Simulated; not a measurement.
**Te2Mo (layers cut from the bulk crystal): band edges against the vacuum level**

Wanted: ionisation potential and electron affinity of Te2Mo (layers cut from the bulk crystal) from density functionals and G0W0.

Calculated with an electronic-structure code; density functionals and G0W0, plane waves, PAW, Coulomb interaction cut off across the vacuum.

### Step 1. Starting point

The cell holds 3 atoms: 2 Te and 1 Mo. Cell: a = 3.444 Å, b = 3.444 Å, c = 30.500 Å, α = 90.0°, β = 90.0°, γ = 120.0°. It derives from Te2Mo. Vacuum lies along c.

The structure was relaxed with PBEsol-D3(BJ). In the band run's own cell and settings the largest force is 0.09 eV/Å. The runs that relaxed it are not among those shown. Spin-orbit coupling is left out unless a step names it. The default PAW set here is soft_2. Its files were made with PBE. The Coulomb interaction is cut off across the vacuum.

### Step 2. PBEsol, 6×6×1 mesh

Levels along a band path, at the cheap level, show where the edges lie and whether the meshes to come will hold them.

This step: DFT, PBEsol, plane waves, PAW.

File input.yaml:

```yaml
crystal:
  lattice:
    - [3.4442427173, 0.0, 0.0]
    - [-1.7221213586, 2.98280169, 0.0]
    - [0.0, 0.0, 30.5]
  atoms:
    - { symbol: Te, position: [0.3333333333, 0.6666666667, 0.4404695171] }
    - { symbol: Mo, position: [0.6666666667, 0.3333333333, 0.5] }
    - { symbol: Te, position: [0.3333333333, 0.6666666667, 0.5595304829] }
  periodic: [true, true, false]
kpoints:
  mp_grid: { grid: [6, 6, 1] }
  band_path:
    path:
      - [0, 0, 0]
      - [0.5, 0, 0]
      - [0.3333333333333, 0.3333333333333, 0]
      - [0, 0, 0]
    npoints: 6
hamiltonian:
  xc: pbesol
scf:
  occupations: { method: fermi_dirac, width: 0.02 }
  n_extra_bands: 5
output:
  eigenvalues: true
  forces: true
  stress: true
```

Run with:

```bash
> dft run input.yaml --threads 32 --pin off --max-ram 129024MiB --backend cuda --events-out ev --progress --plain --runs-dir out --devices 1 --max-vram 157GiB  # rebuilt from the run's record
```

Numbers of over 12 decimals in the logs are rounded to 6 here.

Output:

```text
scf.n_extra_bands = 5 over 23 filled bands (N_el = 46.0): the run solves 28 bands
GPUs: using 1 of 1 available (devices: 1).
Engine: dft, aarch64-unknown-linux-gnu
Pseudopotentials: kind: paw
Pseudopotential: Te, paw, valence charge 16, recommended cutoff 420 eV (normal), Te.paw
Pseudopotential: Mo, paw, valence charge 14, recommended cutoff 420 eV (normal), Mo.paw
Functional definition: PBEsol
  exchange = pbesol_x
  correlation = pbesol_c
device memory: the entry about to start is reckoned to put 9.3 GiB on a device that reports 182.5 GiB free (of which the cap on the GPU budget leaves the run 157.0 GiB)
GPU FFT provider: cuFFT
GPU libraries: cuBLAS 13.8.1, cuFFT 12.4.0, cuSOLVER 12.3.2
GPU matrix products: emulated (plane waves: as basis.precision tells), large ones in fixed point in workspaces of 1.00 GiB
Crystal: 3 atoms, lattice volume = 313.342 Å³
Basis set: ecut = 420 eV, 6089 PW (Γ), exchange–correlation on 48×48×432 points (8 copies of the dense FFT grid, shifted against one another)
Bands: 28, of which v1, the nominal top of the filled ones, is band 23 counted from 1 (22 counted from 0)
Symmetry: 12 space group operations
Space group: P-6m2 (ITA 187), of the structure as read, at distance tolerance 6.8e-5 Å
k-points: 7 of 36 (time reversal used)
Non-local potential: Te, projectors of the file, l = 0: 2, l = 1: 2, l = 2: 2, l = 3: 2
Non-local potential: Mo, projectors of the file, l = 0: 3, l = 1: 2, l = 2: 2, l = 3: 1
PAW form: soft (Blöchl's): semilocal exchange-correlation on the pseudo side does not see the compensation charge
PAW frozen core: Te, regenerated for the run's functional, and the local potential with it (the file was generated under x = pbe(κ = 0.804, μ = 0.219515), c = pbe(β = 0.066725))
PAW frozen core: Mo, regenerated for the run's functional, and the local potential with it (the file was generated under x = pbe(κ = 0.804, μ = 0.219515), c = pbe(β = 0.066725))
PAW one-centre angular grid: Te, 590 points (default); XC on 64 Gauss nodes
PAW one-centre angular grid: Mo, 590 points (default); XC on 64 Gauss nodes
Initial density: superposition of atomic densities (neutral atoms: chi_scale 0, normalization atom), corrected by the library's trained network
Initial wavefunctions: pseudopotential atomic-orbital guess
GPU buffer pool allocated for 124416 grid points (all kernels)
GPU transforms: local potential and band sums: pruned to the plane-wave sphere, on 24×24×216
Functional: x = pbesol(κ = 0.804, μ = 0.123457), c = pbesol(β = 0.046)
SCF iter   1: F=—  HF=-18701.262164 eV  |F-HF|=—  |Δ(HF+E_count)|=         —  Δρ=2.94e-3  dr2=1.64e-2  ethr=1.77e-3  ⟨swp⟩=17.1  Hψ=1507  notcnv=0
preconditioner: auto → Resta (q_TF=auto, 1.982 Å⁻¹)  ε∞=2.4  [insulator: Δε(μ)=1.292 eV  Ē_g=7.507 eV  σ=0.020 eV  W_gap=1.00  n_scr=18 (ndim 8)  ℏωp=8.9 eV  f_vac=0.746  D(μ)=0.00/eV (n_scr^D=0)  ε∞_Penn≈2.4  vacuum switching on, ρ_ref=4.1e-3 e/Å³]
SCF iter   2: F=—  HF=-18701.259190 eV  |F-HF|=—  |Δ(HF+E_count)|=   2.97e-3  Δρ=1.40e-3  dr2=5.16e-3  ethr=3.57e-5  ⟨swp⟩=4.0  Hψ=528  notcnv=0  defer=7
SCF iter   3: F=—  HF=-18701.261786 eV  |F-HF|=—  |Δ(HF+E_count)|=   2.60e-3  Δρ=1.18e-3  dr2=1.30e-2  ethr=1.12e-5  ⟨swp⟩=3.7  Hψ=422  notcnv=0  defer=7  recentre
SCF iter   4: F=—  HF=-18701.260769 eV  |F-HF|=—  |Δ(HF+E_count)|=   1.02e-3  Δρ=2.72e-4  dr2=1.56e-4  ethr=1.12e-5  ⟨swp⟩=2.9  Hψ=315  notcnv=0  defer=7
SCF iter   5: F=—  HF=-18701.260697 eV  |F-HF|=—  |Δ(HF+E_count)|=   7.23e-5  Δρ=4.19e-5  dr2=5.99e-6  ethr=3.39e-7  ⟨swp⟩=4.3  Hψ=454  notcnv=0  defer=7
SCF iter   6: F=—  HF=-18701.261046 eV  |F-HF|=—  |Δ(HF+E_count)|=   3.48e-4  Δρ=1.46e-5  dr2=8.63e-7  ethr=1.30e-8  ⟨swp⟩=3.1  Hψ=409  notcnv=0  defer=7
SCF iter   7: F=-18701.261047 eV  HF=-18701.261047 eV  |F-HF|=5.51e-8  |Δ(HF+E_count)|=   1.78e-6  Δρ=3.24e-6  dr2=4.52e-8  ethr=2.17e-10  ⟨swp⟩=16.3  Hψ=1317  notcnv=0
SCF 1 converged in 7 iterations: F = -18701.261047 eV  dr2 = 4.52e-8
[...]
device memory: the entry about to start is reckoned to put 2.0 GiB on a device that reports 182.5 GiB free (of which the cap on the GPU budget leaves the run 157.0 GiB)
NSCF: frozen V_eff on 19 k-points, pencils in batches of 32, up to order 124
SCF converged after 7 iterations
Free energy (F): -18701.261047 eV
Harris-Foulkes:  -18701.261047 eV  (|F-HF|=5.51e-8)
Internal energy: -18701.261047 eV  (E = F + TS)
E sigma→0 (E₀):  -18701.261047 eV
Fermi energy:    -4.260688 eV
--- Per-component energies (eV) ---
  E_band       = -1361.509439
  E_kinetic    = 807.220046
  E_local      = -110930.581587  (includes V_loc(G=0)·N_el)
  E_nonlocal   = -469.477456
  E_hartree    = 55288.800525
  E_xc         = -430.795034
  E_vxc        = -438.979940  (∫ρ·V_xc dr)
  E_paw        = -12314.452781  (= ΣΔE_a)
  E_vpaw       = -907.245966  (= ΣTr[D̂ρ^β])
  E_aug_tail   = -0.000315  (compensation charges beyond the density's cutoff)
  E_ewald      = 49347.066624
  E_core_change = 0.958930  (= ΣΔE_core)
  E_smearing   = -0.000000  (= −TS)
  E_closure    = -0.000000  (closes the sum)
  Σ components = -18701.261047   (vs F -18701.261047, Δ=0.00e0)
--- Forces (eV/Å), atoms counted from 1 ---
  atom   1  Te    -0.00000000    -0.00000000    -0.08864858
  atom   2  Mo    -0.00000000     0.00000000     0.00000000
  atom   3  Te    -0.00000000    -0.00000000     0.08864858
  max |Σ_I F_I| component: 2.31e-17 eV/Å
--- 2D stress c σ (N/m, compression-positive) ---
        1.757245       0.000000       0.000000
        0.000000       1.757245       0.000000
        0.000000       0.000000       0.000000
  P = ½ c Tr σ = 1.7572 N/m
--- Band table (eV; the first three rows and the last of 7) ---
[... rows of the band table ...]
  ° read free of the cell's end (the report's vacuum.weakly_bound_levels)
```

Wall time 1.6 s (1 × NVIDIA GB200 with 32 threads of Arm Neoverse V2, shared host); peak memory 1.2 GiB; 4 s of CPU time.

In the SCF lines HF is the Harris–Foulkes energy and dr2 the Hartree energy of the density residual, in eV; the loop may stop once dr2 is under the threshold and the program's other checks hold. Hψ counts applications of the Hamiltonian.

Numbers from this step:

```
filled bands                    : 23
gap                             : 1.271 eV
valence top at                  : K
conduction bottom at            : k = (0.167, 0.167, 0.000)
least direct gap                : 1.320 eV
cell height                     : 30.50 Å
thickness between outer atoms   : 3.631 Å
ionisation potential (top face) : 4.885 eV
electron affinity (top face)    : 3.614 eV
```

The gap is indirect, with the least direct gap 0.05 eV higher.

### Step 3. r2SCAN, 6×6×1 mesh

r2SCAN sits between gradient functionals and hybrids in what it does to gaps, at little more than semilocal cost.

This step: DFT, r2SCAN, plane waves, PAW.

input.yaml, the sections that differ from step 2:

```yaml
kpoints:
  mp_grid: { grid: [6, 6, 1] }
  band_path:
    path:
      - [0.0, 0.0, 0.0]
      - [0.5, 0.0, 0.0]
      - [0.3333333333, 0.3333333333, 0.0]
      - [0.1666666667, 0.1666666667, 0.0]
    npoints: 1
hamiltonian:
  xc: r2scan
scf:
  occupations: { method: fixed }
  n_extra_bands: 5
# crystal, output: as in step 2
```

Output:

```text
[...]
GPUs: using 1 of 1 available (devices: 1).
[...]
GPU FFT provider: cuFFT
GPU libraries: cuBLAS 13.8.1, cuFFT 12.4.0, cuSOLVER 12.3.2
[...]
Crystal: 3 atoms, lattice volume = 313.342 Å³
Basis set: ecut = 500 eV, 7959 PW (Γ), exchange–correlation on 108×108×900 points (64 copies of the dense FFT grid, shifted against one another)
Bands: 28, of which v1, the nominal top of the filled ones, is band 23 counted from 1 (22 counted from 0)
[... 1 set-up line left out ...]
[...]
k-points: 7 of 36 (time reversal used)
[...]
GPU buffer pool allocated for 164025 grid points (all kernels)
GPU transforms: local potential: pruned to the plane-wave sphere, on 25×25×225; band sums: pruned to the plane-wave sphere, on 27×27×225
[...]
SCF iter   1: F=—  HF=-18957.959074 eV  |F-HF|=—  |Δ(HF+E_count)|=         —  Δρ=3.82e-3  dr2=6.02e-2  dr2_τ=1.81e-2  ethr=1.77e-3  ⟨swp⟩=7.6  Hψ=989  notcnv=0  defer=21
[...]
SCF iter   7: F=-18957.999823 eV  HF=-18957.999823 eV  |F-HF|=3.20e-8  |Δ(HF+E_count)|=   1.37e-6  Δρ=3.75e-6  dr2=6.53e-8  dr2_τ=5.78e-9  ethr=2.17e-10  ⟨swp⟩=24.9  Hψ=1732  notcnv=0
SCF 1 converged in 7 iterations: F = -18957.999823 eV  dr2 = 6.53e-8
[...]
NSCF: frozen V_eff on 4 k-points
SCF converged after 7 iterations
Free energy (F): -18957.999823 eV
[...]
Internal energy: -18957.999823 eV  (E = F + TS)
E sigma→0 (E₀):  -18957.999823 eV
Fermi energy:    -4.940578 eV
[...]
--- Forces (eV/Å), atoms counted from 1 ---
  atom   1  Te    -0.00000000    -0.00000000    -0.25821964
  atom   2  Mo     0.00000000     0.00000000     0.00000000
  atom   3  Te    -0.00000000    -0.00000000     0.25821964
  max |Σ_I F_I| component: 1.39e-17 eV/Å
--- 2D stress c σ (N/m, compression-positive) ---
        4.596434       0.000000       0.000000
        0.000000       4.596434       0.000000
        0.000000       0.000000       0.000000
  P = ½ c Tr σ = 4.5964 N/m
--- Band table (eV; the first three rows and the last of 7) ---
[... rows of the band table ...]
  ° read free of the cell's end (the report's vacuum.weakly_bound_levels)
```

Wall time 1.7 s (1 × NVIDIA GB200 with 32 threads); peak memory 1.5 GiB; 5.6 s of CPU time.

Numbers from this step:

```yaml
gap: 1.385 eV
valence_top_at: K
conduction_bottom_at: k = (0.167, 0.167, 0.000)
least_direct_gap: 1.410 eV
cell_height: 30.50 Å
thickness_between_outer_atoms: 3.631 Å
ionisation_potential_top_face: 4.940 eV
electron_affinity_top_face: 3.556 eV
```

The gap stands +0.11 eV against PBEsol.

### Step 4. HSE06, 6×6×1 mesh

HSE06 mixes in a quarter of exact exchange at short range. Exchange couples all pairs of k points, which makes a full band path dear, so levels are read on the mesh and at chosen points.

This step: DFT, HSE06, plane waves, PAW.

Edit input.yaml of step 3 so:

```diff
@@ -20,3 +20,3 @@
 hamiltonian:
-  xc: r2scan
+  xc: hse06
 scf:
@@ -26,3 +26 @@
   eigenvalues: true
-  forces: true
-  stress: true
```

Output:

```text
[...]
GPUs: using 1 of 1 available (devices: 1).
[...]
davidson cushion auto → on  (no smearing: the cushion is to keep the highest requested band from converging to the state above it; pin scf.eigensolver.cushion to override)
[...]
GPU FFT provider: cuFFT
GPU libraries: cuBLAS 13.8.1, cuFFT 12.4.0, cuSOLVER 12.3.2
[...]
Crystal: 3 atoms, lattice volume = 313.342 Å³
Basis set: ecut = 420 eV, 6089 PW (Γ)
[...]
Free energy (F): -18927.540371 eV
Frozen-core exchange: fock
[...]
Internal energy: -18927.540371 eV  (E = F + TS)
E sigma→0 (E₀):  -18927.540371 eV
Fermi energy:    -5.139193 eV
[...]
--- Band table (eV; the first three rows and the last of 7) ---
[... rows of the band table ...]
  the weakly bound empty levels are not read free of the cell's end (exact_exchange)
```

Run time: 4.5 s. Hardware: 1 × NVIDIA GB200 with 32 threads; peak memory 1.8 GiB.

Numbers from this step:

```yaml
gap: 1.729 eV
valence_top_at: K
conduction_bottom_at: k = (0.167, 0.167, 0.000)
least_direct_gap: 1.800 eV
ionisation_potential_top_face: 5.139 eV
electron_affinity_top_face: 3.410 eV
```

The gap stands +0.46 eV against PBEsol.

### Step 5. G0W0@PBEsol, 313 bands, 9×9×1 mesh

Now the one-shot GW correction: screening in the RPA, then the self-energy of the levels asked for.

This step: G0W0 on PBEsol, plane waves, PAW.

File input.yaml:

```yaml
crystal:
  lattice:
    - [3.4442427173, 0.0, 0.0]
    - [-1.7221213586, 2.98280169, 0.0]
    - [0.0, 0.0, 30.5]
  atoms:
    - { symbol: Te, position: [0.3333333333, 0.6666666667, 0.4404695171] }
    - { symbol: Mo, position: [0.6666666667, 0.3333333333, 0.5] }
    - { symbol: Te, position: [0.3333333333, 0.6666666667, 0.5595304829] }
  periodic: [true, true, false]
kpoints:
  mp_grid: { grid: [9, 9, 1] }
hamiltonian:
  xc: pbesol
scf:
  occupations: { method: fixed }
gw:
  n_empty_bands: 290
  ecut_chi: 55
  qp_bands: [v2, c2]
  qp_kpoints: band_edges
  screening: { model: contour_deformation }
```

Output:

```text
GPUs: using 1 of 1 available (devices: 1).
[...]
GPU FFT provider: cuFFT
GPU libraries: cuBLAS 13.8.1, cuFFT 12.4.0, cuSOLVER 12.3.2
[...]
Crystal: 3 atoms, lattice volume = 313.342 Å³
Basis set: ecut = 420 eV, 6089 PW (Γ)
Bands: 28, of which v1, the nominal top of the filled ones, is band 23 counted from 1 (22 counted from 0)
[... 1 set-up line left out ...]
[...]
2    25     -2.5795   -13.4255    -3.6477   -17.8770  0.7231    -1.7450    -1.7757  root
[...]
11    22     -6.7356   -18.4376     2.0762   -16.3389  0.6915    -6.7581    -6.7580  root
    11    23     -4.8861   -18.0851     0.4130   -17.9320  0.7035    -4.6278    -4.6262  root
    11    24     -3.5646   -15.3243    -3.6680   -19.8189  0.6984    -2.7084    -2.7380  root
    11    25     -3.1105   -12.9048    -3.5759   -17.2362  0.7217    -2.3316    -2.3550  root
[key lines of the parts left out:]
SCF converged after 7 iterations
Free energy (F): -18701.262551 eV
Fermi energy:    -4.886092 eV
```

Run time: 8.1 s. Hardware: 1 × NVIDIA GB200 with 32 threads; peak memory 2.1 GiB; 38 s of CPU time.

Numbers from this step:

```yaml
bands_summed: 313
plane_waves_in_the_screening_matrix: 289
g0w0_gap_on_the_mesh: 1.741 eV
k_of_the_valence_top: 0.3333, 0.3333, 0
k_of_the_conduction_bottom: 0.1111, 0.2222, 0
starting_gap_on_the_mesh: 1.310 eV
least_direct_g0w0_gap_on_the_computed_points: 1.888 eV
```

The gap on the mesh goes from 1.31 eV to 1.74 eV, a correction of +0.43 eV. Between the two edge states, bare exchange in place of the xc potential would open the gap by 4.18 eV, and correlation takes back 3.75 eV. The start differs from the 1.27 eV found before because this mesh misses an edge.

### Step 6. G0W0@PBEsol, 734 bands, 9×9×1 mesh

Another rung: the empty bands reach about as high as the screening cutoff, so the two stay in balance.

Edit input.yaml of step 5 so:

```diff
@@ -16,5 +16,6 @@
   occupations: { method: fixed }
+  convergence: { dr2_threshold: 1.0e-10 }
 gw:
-  n_empty_bands: 290
-  ecut_chi: 55
+  n_empty_bands: 711
+  ecut_chi: 100.0
   qp_bands: [v2, c2]
```

Output:

```text
GPUs: using 1 of 1 available (devices: 1).
[...]
GPU FFT provider: cuFFT
GPU libraries: cuBLAS 13.8.1, cuFFT 12.4.0, cuSOLVER 12.3.2
[...]
Crystal: 3 atoms, lattice volume = 313.342 Å³
Basis set: ecut = 420 eV, 6089 PW (Γ)
Bands: 28, of which v1, the nominal top of the filled ones, is band 23 counted from 1 (22 counted from 0)
[... 1 set-up line left out ...]
[...]
2    25     -2.5788   -13.4255    -3.9081   -17.8770  0.7188    -2.0230    -2.0354  root
[...]
11    22     -6.7348   -18.4375     1.7985   -16.3388  0.6889    -7.0398    -7.0350  root
    11    23     -4.8854   -18.0851     0.1606   -17.9319  0.6982    -4.8780    -4.8780  root
    11    24     -3.5638   -15.3242    -3.9224   -19.8189  0.6920    -2.9792    -2.9915  root
    11    25     -3.1098   -12.9047    -3.7952   -17.2361  0.7180    -2.5630    -2.5736  root
[key lines of the parts left out:]
SCF converged after 10 iterations
Free energy (F): -18701.262551 eV
Fermi energy:    -4.885384 eV
```

It took 32 s on 1 × NVIDIA GB200 with 32 threads; peak memory 3.5 GiB; 1.9 min of CPU time.

This step gave:

```
bands summed                                 : 734
plane waves in the screening matrix          : 703
G0W0 gap on the mesh                         : 1.756 eV
k of the valence top                         : 0.3333, 0.3333, 0
k of the conduction bottom                   : 0.1111, 0.2222, 0
starting gap on the mesh                     : 1.310 eV
least direct G0W0 gap on the computed points : 1.886 eV
```

Against the run with 9×9×1 mesh, 290 empty bands, screening to 55 eV, the gap moves by +0.015 eV.

### Step 7. Edges on one scale

Energies in eV below the vacuum level of the top face. Times are wall times on 1 × NVIDIA GB200 with 32 threads of Arm Neoverse V2, shared host, good to a factor of about two.

| level | mesh | ionisation potential | electron affinity | difference | time |
| --- | --- | --- | --- | --- | --- |
| PBEsol | 6×6×1 | 4.88 | 3.61 | 1.27 | 1.6 s |
| r2SCAN | 6×6×1 | 4.94 | 3.56 | 1.38 | 1.7 s |
| HSE06 | 6×6×1 | 5.14 | 3.41 | 1.73 | 4.5 s |
| G0W0@PBEsol, 313 bands | 9×9×1 | 4.63 | 2.89 | 1.74 | 8.1 s |
| G0W0@PBEsol, 734 bands | 9×9×1 | 4.88 | 3.12 | 1.76 | 32 s |

### Step 8. Summary of results

```yaml
pbesol: IP 4.88 eV, EA 3.61 eV
r2scan: IP 4.94 eV, EA 3.56 eV
hse06: IP 5.14 eV, EA 3.41 eV
g0w0_pbesol_734_bands_short_of_the_band_limit: IP 4.88 eV, EA 3.12 eV
estimated_g0w0_limit: IP 5.07 eV, EA 3.30 eV
known_limits: not at the basis limit; coarse mesh for a sheet; no spin-orbit coupling
```

**Reading.** From 313 to 734 bands the ionisation potential grows by +0.25 eV while the gap changes by +0.02 eV. A line in one over the bands estimates limits of 5.07 eV and 3.30 eV. The 9×9×1 mesh misses a band edge: over a band path and the mesh of a run apart the PBEsol gap is 1.27 eV, so the G0W0 gap over the zone may lie about 0.04 eV below its value on the mesh. Absolute G0W0 levels, the valence edge above all, usually converge more slowly with bands than the gap, and all values hold for this one mesh. The mesh in the plane is coarse for a sheet; gap and any exciton binding can still move on denser ones. The many-body steps are scalar-relativistic: spin-orbit coupling is not in them.

[Paths, hosts, dates, memory and timing lines, banners, echoed tables and standing remarks are left out of the program output.]

[Logs are printed without paths, hosts, clocks, repeated set-up lines and the standing remarks that a program may print on its own settings, such as how far it seeks lower states.]

[Runs of the session that timed out or met a known fault of the program may be left out.]

[Cells called generated may have been cut or substituted from an entry of the Crystallography Open Database or the Materials Project.]

[Hosts, paths, dates, database ids (printed as entryN), source tags and the programs' standing remarks are cut or masked in the printed files.]
